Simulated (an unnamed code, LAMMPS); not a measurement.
**Which site? a vacancy of O in amorphous SiO1.7 (154 atoms)**

Aim: make a vacancy of O at several sites of amorphous SiO1.7 (154 atoms), relax each, and compare their energies.

Main program and level: unnamed code; Kohn-Sham DFT, PBEsol, PAW (set soft_2), plane waves.

### Step 1. The structure

The cell holds 154 atoms: 57 Si and 97 O. Its edges and angles: a = 13.312 Å, b = 13.312 Å, c = 13.312 Å, α = 90.0°, β = 90.0°, γ = 90.0°. 154 atoms (57 Si, 97 O) placed at random at 2.22 g/cm³, melted at 5000 K for 10 ps at fixed volume with the Tersoff Si-O potential (Munetoh et al., Comput. Mater. Sci. 39, 334 (2007)). Quenched from 5000 K to 100 K at 300 K/ps and fixed volume, held 5 ps.

Limits known from the start: The quench rate of 300 K/ps far exceeds what a furnace or splat quench reaches, so expect more defects and frozen-in strain than in a real sample. The network of bonds at the start is that of the classical potential that made the cell, and needn't be the one that DFT or experiment would give. Sampling is at Γ alone, for a cell whose shortest periodic width is 13 Å.

### Step 2. Single point at the start

A single point comes first, to see the forces before anything moves.

Contents of input.yaml:

```yaml
crystal:
  lattice:
    - [13.3125, 0.0, 0.0]
    - [0.0, 13.3125, 0.0]
    - [0.0, 0.0, 13.3125]
  atoms:
    - { symbol: Si, position: [0.22896, 0.24218, 0.10036] }
    - { symbol: Si, position: [0.65125, 0.33458, 0.24873] }
    - { symbol: Si, position: [0.11596, 0.04073, 0.1472] }
    - { symbol: Si, position: [0.74368, 0.34107, 0.59486] }
    - { symbol: Si, position: [0.64813, 0.13903, 0.63495] }
    - { symbol: Si, position: [0.76659, 0.7555, 0.5629] }
    - { symbol: Si, position: [0.24361, 0.54706, 0.17799] }
    - { symbol: Si, position: [0.45793, 0.21919, 0.17214] }
    - { symbol: Si, position: [0.9336, 0.17054, 0.33505] }
    - { symbol: Si, position: [0.99067, 0.60919, 0.73449] }
    - { symbol: Si, position: [0.00907, 0.20241, 0.01514] }
    - { symbol: Si, position: [0.6318, 0.08544, 0.18148] }
    - { symbol: Si, position: [0.40413, 0.40487, 0.52622] }
    - { symbol: Si, position: [0.52217, 0.64385, 0.00968] }
    - { symbol: Si, position: [0.69634, 0.07253, 0.84666] }
    - { symbol: Si, position: [0.17061, 0.71612, 0.63037] }
    - { symbol: Si, position: [0.56768, 0.70934, 0.65909] }
    - { symbol: Si, position: [0.30453, 0.28007, 0.87592] }
    - { symbol: Si, position: [0.51048, 0.08419, 0.36032] }
    - { symbol: Si, position: [0.47823, 0.86284, 0.29825] }
    - { symbol: Si, position: [0.14904, 0.40127, 0.75726] }
    - { symbol: Si, position: [0.3129, 0.55402, 0.68447] }
    - { symbol: Si, position: [0.99435, 0.38737, 0.41667] }
    - { symbol: Si, position: [0.37337, 0.73985, 0.14955] }
    - { symbol: Si, position: [0.26575, 0.81993, 0.33567] }
    - { symbol: Si, position: [0.82974, 0.89795, 0.86733] }
    - { symbol: Si, position: [0.84566, 0.33627, 0.95319] }
    - { symbol: Si, position: [0.77802, 0.92755, 0.25178] }
    - { symbol: Si, position: [0.09983, 0.72192, 0.2047] }
    - { symbol: Si, position: [0.37014, 0.7152, 0.53919] }
    - { symbol: Si, position: [0.28702, 0.09265, 0.72244] }
    - { symbol: Si, position: [0.91794, 0.38982, 0.73059] }
    [... 116 atom lines left out ...]
    - { symbol: O, position: [0.54916, 0.88078, 0.20034] }
    - { symbol: O, position: [0.83372, 0.59695, 0.96936] }
    - { symbol: O, position: [0.97613, 0.72357, 0.22204] }
    - { symbol: O, position: [0.31429, 0.78354, 0.44963] }
    - { symbol: O, position: [0.53482, 0.45619, 0.80869] }
    - { symbol: O, position: [0.61234, 0.5933, 0.67548] }
kpoints:
  mp_grid: { grid: [1, 1, 1] }
hamiltonian:
  xc: pbesol
scf:
  occupations: { method: gaussian, width: 0.05 }
output:
  forces: true
```

The run is started by

```bash
> dft run input.yaml --threads 4 --pin off --max-ram 8192MiB --backend cpu --events-out ev --progress --plain --runs-dir out
```

Numbers of over 12 decimals in the logs are rounded to 6 here.

The log of the run:

```text
Engine: dft, aarch64-unknown-linux-gnu
Pseudopotentials: kind: paw
Pseudopotential: Si, paw, valence charge 4, recommended cutoff 420 eV (normal), Si.paw
Pseudopotential: O, paw, valence charge 6, recommended cutoff 420 eV (normal), O.paw
Functional definition: PBEsol
  exchange = pbesol_x
  correlation = pbesol_c
Crystal: 154 atoms, lattice volume = 2359.277 Å³
Basis set: ecut = 420 eV, 46297 PW (Γ), exchange–correlation on 180×180×180 points (8 copies of the dense FFT grid, shifted against one another)
Bands: 559, of which v1, the nominal top of the filled ones, is band 405 counted from 1 (404 counted from 0)
Symmetry: 1 space group operations
Space group: P1 (ITA 1), of the structure as read, at distance tolerance 1.3e-4 Å
k-points: 1
Non-local potential: Si, projectors of the file, l = 0: 2, l = 1: 2, l = 2: 2
Non-local potential: O, projectors of the file, l = 0: 2, l = 1: 2, l = 2: 1
PAW form: soft (Blöchl's): semilocal exchange-correlation on the pseudo side does not see the compensation charge
PAW frozen core: Si, regenerated for the run's functional, and the local potential with it (the file was generated under x = pbe(κ = 0.804, μ = 0.219515), c = pbe(β = 0.066725))
PAW frozen core: O, regenerated for the run's functional, and the local potential with it (the file was generated under x = pbe(κ = 0.804, μ = 0.219515), c = pbe(β = 0.066725))
PAW one-centre angular grid: Si, 110 points (default); XC on 64 Gauss nodes
PAW one-centre angular grid: O, 110 points (default); XC on 64 Gauss nodes
Initial density: superposition of atomic densities (neutral atoms: chi_scale 0, normalization atom), corrected by the library's trained network
Initial wavefunctions: pseudopotential atomic-orbital guess
Functional: x = pbesol(κ = 0.804, μ = 0.123457), c = pbesol(β = 0.046)
SCF iter   1: F=—  HF=-89893.872043 eV  |F-HF|=—  |Δ(HF+E_count)|=         —  Δρ=1.68e-2  dr2=1.88e1  ethr=1.77e-3  ⟨swp⟩=6.0  Hψ=2702  notcnv=0  defer=79
preconditioner: auto → LDOS  [insulator: Δε(μ)=0.158 eV  Ē_g=14.500 eV  σ=0.050 eV  W_gap=0.97  n_scr=460 (ndim 8)  ℏωp=21.4 eV  f_vac=0.197  D(μ)=4.24/eV (n_scr^D=6)  ε∞_Penn≈3.2  β→1.0]
SCF iter   2: F=—  HF=-89895.112661 eV  |F-HF|=—  |Δ(HF+E_count)|=    1.24e0  Δρ=2.17e-2  dr2=3.26e1  ethr=1.77e-3  ⟨swp⟩=3.0  Hψ=965  notcnv=0  defer=144
SCF iter   3: F=—  HF=-89891.694165 eV  |F-HF|=—  |Δ(HF+E_count)|=    3.42e0  Δρ=6.64e-3  dr2=4.02e0  ethr=1.77e-3  ⟨swp⟩=2.0  Hψ=651  notcnv=0  defer=144
SCF iter   4: F=—  HF=-89891.535837 eV  |F-HF|=—  |Δ(HF+E_count)|=   1.58e-1  Δρ=2.87e-3  dr2=8.89e-1  ethr=4.97e-4  ⟨swp⟩=2.0  Hψ=435  notcnv=0  defer=54
automatic band count: iteration 4 solves 469 bands in place of 559: the levels show a gap, and the empty bands left out lie too high to hold charge; the band table lists the bands solved (type scf.n_extra_bands for more)
SCF iter   5: F=—  HF=-89891.514468 eV  |F-HF|=—  |Δ(HF+E_count)|=   2.14e-2  Δρ=1.71e-3  dr2=1.39e-1  ethr=1.10e-4  ⟨swp⟩=2.0  Hψ=440  notcnv=0  defer=54
SCF iter   6: F=—  HF=-89891.502867 eV  |F-HF|=—  |Δ(HF+E_count)|=   1.16e-2  Δρ=9.34e-4  dr2=8.38e-2  ethr=1.72e-5  ⟨swp⟩=3.0  Hψ=750  notcnv=0  defer=54
SCF iter   7: F=—  HF=-89891.501615 eV  |F-HF|=—  |Δ(HF+E_count)|=   1.25e-3  Δρ=5.21e-4  dr2=2.46e-2  ethr=1.03e-5  ⟨swp⟩=3.0  Hψ=548  notcnv=0  defer=50
SCF iter   8: F=—  HF=-89891.500748 eV  |F-HF|=—  |Δ(HF+E_count)|=   8.67e-4  Δρ=2.42e-4  dr2=3.82e-3  ethr=3.04e-6  ⟨swp⟩=2.0  Hψ=431  notcnv=0  defer=50
SCF iter   9: F=—  HF=-89891.500620 eV  |F-HF|=—  |Δ(HF+E_count)|=   1.28e-4  Δρ=1.74e-4  dr2=1.95e-3  ethr=4.72e-7  ⟨swp⟩=2.0  Hψ=435  notcnv=0  defer=50
SCF iter  10: F=—  HF=-89891.500518 eV  |F-HF|=—  |Δ(HF+E_count)|=   1.03e-4  Δρ=8.96e-5  dr2=5.33e-4  ethr=2.40e-7  ⟨swp⟩=2.0  Hψ=435  notcnv=0  defer=50
SCF iter  11: F=—  HF=-89891.500491 eV  |F-HF|=—  |Δ(HF+E_count)|=   2.73e-5  Δρ=5.61e-5  dr2=1.46e-4  ethr=6.57e-8  ⟨swp⟩=2.0  Hψ=434  notcnv=0  defer=50
SCF iter  12: F=—  HF=-89891.500487 eV  |F-HF|=—  |Δ(HF+E_count)|=   3.32e-6  Δρ=3.46e-5  dr2=5.46e-5  ethr=1.80e-8  ⟨swp⟩=2.0  Hψ=436  notcnv=0  defer=50
SCF iter  13: F=—  HF=-89891.500832 eV  |F-HF|=—  |Δ(HF+E_count)|=   3.45e-4  Δρ=1.93e-5  dr2=1.66e-5  ethr=6.74e-9  ⟨swp⟩=2.0  Hψ=717  notcnv=0  defer=50
SCF iter  14: F=—  HF=-89891.500831 eV  |F-HF|=—  |Δ(HF+E_count)|=   1.31e-6  Δρ=1.05e-5  dr2=5.59e-6  ethr=2.05e-9  ⟨swp⟩=3.0  Hψ=787  notcnv=0  defer=50
SCF iter  15: F=—  HF=-89891.500830 eV  |F-HF|=—  |Δ(HF+E_count)|=   3.94e-7  Δρ=6.90e-6  dr2=2.10e-6  ethr=6.91e-10  ⟨swp⟩=2.0  Hψ=733  notcnv=0  defer=50
SCF iter  16: F=—  HF=-89891.500830 eV  |F-HF|=—  |Δ(HF+E_count)|=   1.71e-7  Δρ=3.74e-6  dr2=5.15e-7  ethr=2.59e-10  ⟨swp⟩=2.0  Hψ=732  notcnv=0  defer=50
SCF iter  17: F=—  HF=-89891.500830 eV  |F-HF|=—  |Δ(HF+E_count)|=   4.53e-8  Δρ=2.37e-6  dr2=1.75e-7  ethr=6.35e-11  ⟨swp⟩=2.0  Hψ=438  notcnv=0  defer=50
SCF iter  18: F=-89891.500830 eV  HF=-89891.500830 eV  |F-HF|=3.14e-8  |Δ(HF+E_count)|=   6.49e-9  Δρ=1.45e-6  dr2=5.86e-8  ethr=1.23e-11  ⟨swp⟩=4.0  Hψ=1295  notcnv=0
SCF 1 converged in 18 iterations: F = -89891.500830 eV  dr2 = 5.86e-8
  greatest PAW one-centre occupation: 0.891 electrons in one spin orbital (limit 2), on the O atom at site 135 (counted from 0), in its partial waves of l = 0
SCF converged after 18 iterations
Free energy (F): -89891.500830 eV
Harris-Foulkes:  -89891.500830 eV  (|F-HF|=3.14e-8)
Internal energy: -89891.444572 eV  (E = F + TS)
E sigma→0 (E₀):  -89891.472701 eV
Entropy (-TS):   -0.056258 eV (-0.365 meV/atom)
Fermi energy:    5.926288 eV
--- Per-component energies (eV) ---
  E_band       = -4528.733006
  E_kinetic    = 19740.760567
  E_local      = -63125.978409  (includes V_loc(G=0)·N_el)
  E_nonlocal   = 6065.878074
  E_hartree    = 24134.094049
  E_xc         = -10219.714862
  E_vxc        = -11786.935027  (∫ρ·V_xc dr)
  E_paw        = -43286.820493  (= ΣΔE_a)
  E_vpaw       = -3690.877388  (= ΣTr[D̂ρ^β])
  E_aug_tail   = 0.243804  (compensation charges beyond the density's cutoff)
  E_ewald      = -23205.129187
  E_core_change = 5.221884  (= ΣΔE_core)
  E_smearing   = -0.056258  (= −TS)
  E_closure    = 0.000000  (closes the sum)
  Σ components = -89891.500830   (vs F -89891.500830, Δ=0.00e0)
--- Forces (eV/Å), atoms counted from 1 ---
  atom   1  Si    -0.00861363    -2.37683117    -0.48282549
  atom   2  Si    -0.50043441    -0.65519386     0.71332901
  atom   3  Si     0.85718958     0.65989916     0.86563213
  atom   4  Si    -0.61300338     2.89511919    -1.86308920
  atom   5  Si    -1.95166894    -3.20198457     1.68182118
  atom   6  Si     1.12597095    -1.23154383    -0.58578392
  atom   7  Si    -0.26591727    -1.85875917    -2.95452240
  atom   8  Si    -1.98407721     1.80990549    -2.40830532
  atom   9  Si     1.87401447    -0.21686124     0.82079625
  atom  10  Si    -0.54938027    -0.34224330    -0.90229802
  atom  11  Si     5.15728510    -1.84340500     1.12980155
  atom  12  Si     0.33202299    -1.40584217    -6.06466353
  atom  13  Si    -0.39463259    -1.13371415    -0.93681113
  atom  14  Si     0.77352657    -2.94326226    -2.78387826
[...]
atom 153  O      0.03763504     0.60586143    -0.73281927
  atom 154  O      0.52168474    -0.82390802    -0.17093402
  max |Σ_I F_I| component: 2.32e-5 eV/Å
```

Run time: 54 s. Hardware: 4 threads of Arm Neoverse V1, shared host; peak memory 3.4 GiB; 3.4 min of CPU time.

The r.m.s. force at the start is 1.4 eV/Å.

[end of part 1 of 3]

[Logs are printed without paths, hosts, clocks, repeated set-up lines and the standing remarks that a program may print on its own settings, such as how far it seeks lower states.]

[Hosts, paths, dates, database ids (printed as entryN), source tags and the programs' standing remarks are cut or masked in the printed files.]
